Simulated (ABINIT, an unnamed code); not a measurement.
# Osmium: heat capacity C_V against temperature, fitted and tested on a withheld row

System: Osmium, 2 Os in the cell, space group P6_3/mmc. Cell as run: a = 2.751, b = 2.751, c = 4.352 Å, angles 90.0, 90.0, 120.0°, 2 atoms.

Method: DFT PBE, scalar-relativistic, plane waves, PseudoDojo norm-conserving pseudopotentials (ABINIT 10.8.3). Settings shared by all rows: cutoff 33 Ha, 12×12×6 k-mesh, nonlocal form Legendre, Gaussian occupations, smearing width 0.01 Ha, 3×3×2 q-mesh, DOS mesh 19×19×10. The base run prints -0.69 GPa, mostly the error of a finite basis; the relaxation, with a smoothed and higher cutoff, had brought the cell to rest. These are harmonic frequencies at zero temperature: anharmonic shifts and linewidths and thermal expansion are left out. Spin-orbit coupling is left out, which can matter for the heavy elements here. Electron-phonon sums were run after this but are left out, since no second program bore their λ out within 30 %; a λ that a log prints is not taken as a result. The q mesh stands for a supercell only 8.3 Å across, so branches between the solved wavevectors are rough. The cutoff lies under the value recommended for these files.

Harmonic thermodynamic functions per atom, summed over the density of states scaled to three modes an atom; melting is ignored.

Results; the value marked ? is withheld:

```
temperature (K)  heat capacity C_V (J/mol-atom/K)
              0                              0.00
             50                              6.06
            100                             16.26
            200                             22.26
            300                                 ?
            400                             24.23
            500                             24.48
            600                             24.62
            700                             24.71
            800                             24.76
            900                             24.80
           1000                             24.83
```

**Question.** Fit the rows given and predict the heat capacity C_V at temperature = 300 K.

**Law.** At high temperature the harmonic heat capacity approaches 3R as C_V = 3R (1 − Θ²/20T² + b/T⁴), a parabola in 1/T², with Θ the second-moment Debye temperature. Only rows above 0.85 × 3R are used. In symbols, C_V = c0 + c1 w + c2 w², w = 10⁴/T², with heat capacity C_V in J/mol-atom/K.

**Fit.** Least squares on 8 rows gives c0 = 24.9442, c1 = -11.7014 and c2 = 3.8583.

```
temperature (K)         w  computed     fit  computed − fit
            200      0.25     22.26  22.260           0.000
            400    0.0625     24.23  24.228           0.002
            500      0.04     24.48  24.482          -0.002
            600  0.027778     24.62  24.622          -0.002
            700  0.020408     24.71  24.707           0.003
            800  0.015625     24.76  24.762          -0.002
            900  0.012346     24.80  24.800           0.000
           1000      0.01     24.83  24.828           0.002
```

The intercept, 24.94, stands against 3R = 24.94 J/(mol K). From the linear term, Θ = √(−20 × 10⁴ c1 / c0) = 306 K.

**Prediction.** At temperature = 300 K, w = 0.11111, so the law predicts 23.692 J/mol-atom/K. The computed value is 23.70 J/mol-atom/K, 0.008 above the prediction (under 0.1 % of it). The row lies between fitted rows, so this is an interpolation. The miss is 4 times the rms residual of the fit, 0.002.

Wall times in the study that this comes from, which may hold more runs than are used here (ABINIT, PBE, Os, 2 atoms, k-mesh 12×12×6, cutoff 33 Ha), on shared hosts:

| run | q-mesh | hardware | wall time |
| --- | --- | --- | --- |
| single point | – | 16 MPI ranks of Arm Neoverse V2 | 8.7 s |
| phonons by linear response | 3×3×2 | 16 MPI ranks of Arm Neoverse V2 | 15 min |
| phonon density of states | 3×3×2 | 1 thread of Arm Neoverse V2 | 0.64 s |

Each time is that of one step. Some steps read the files of earlier runs, which need not all be listed here.

[Host names and launcher messages were left out of these logs when they were recorded.]

[Logs are printed without paths, hosts, clocks, repeated set-up lines and the standing remarks that a program may print on its own settings, such as how far it seeks lower states.]

[Hosts, paths, dates, database ids (printed as entryN), source tags and the programs' standing remarks are cut or masked in the printed files.]
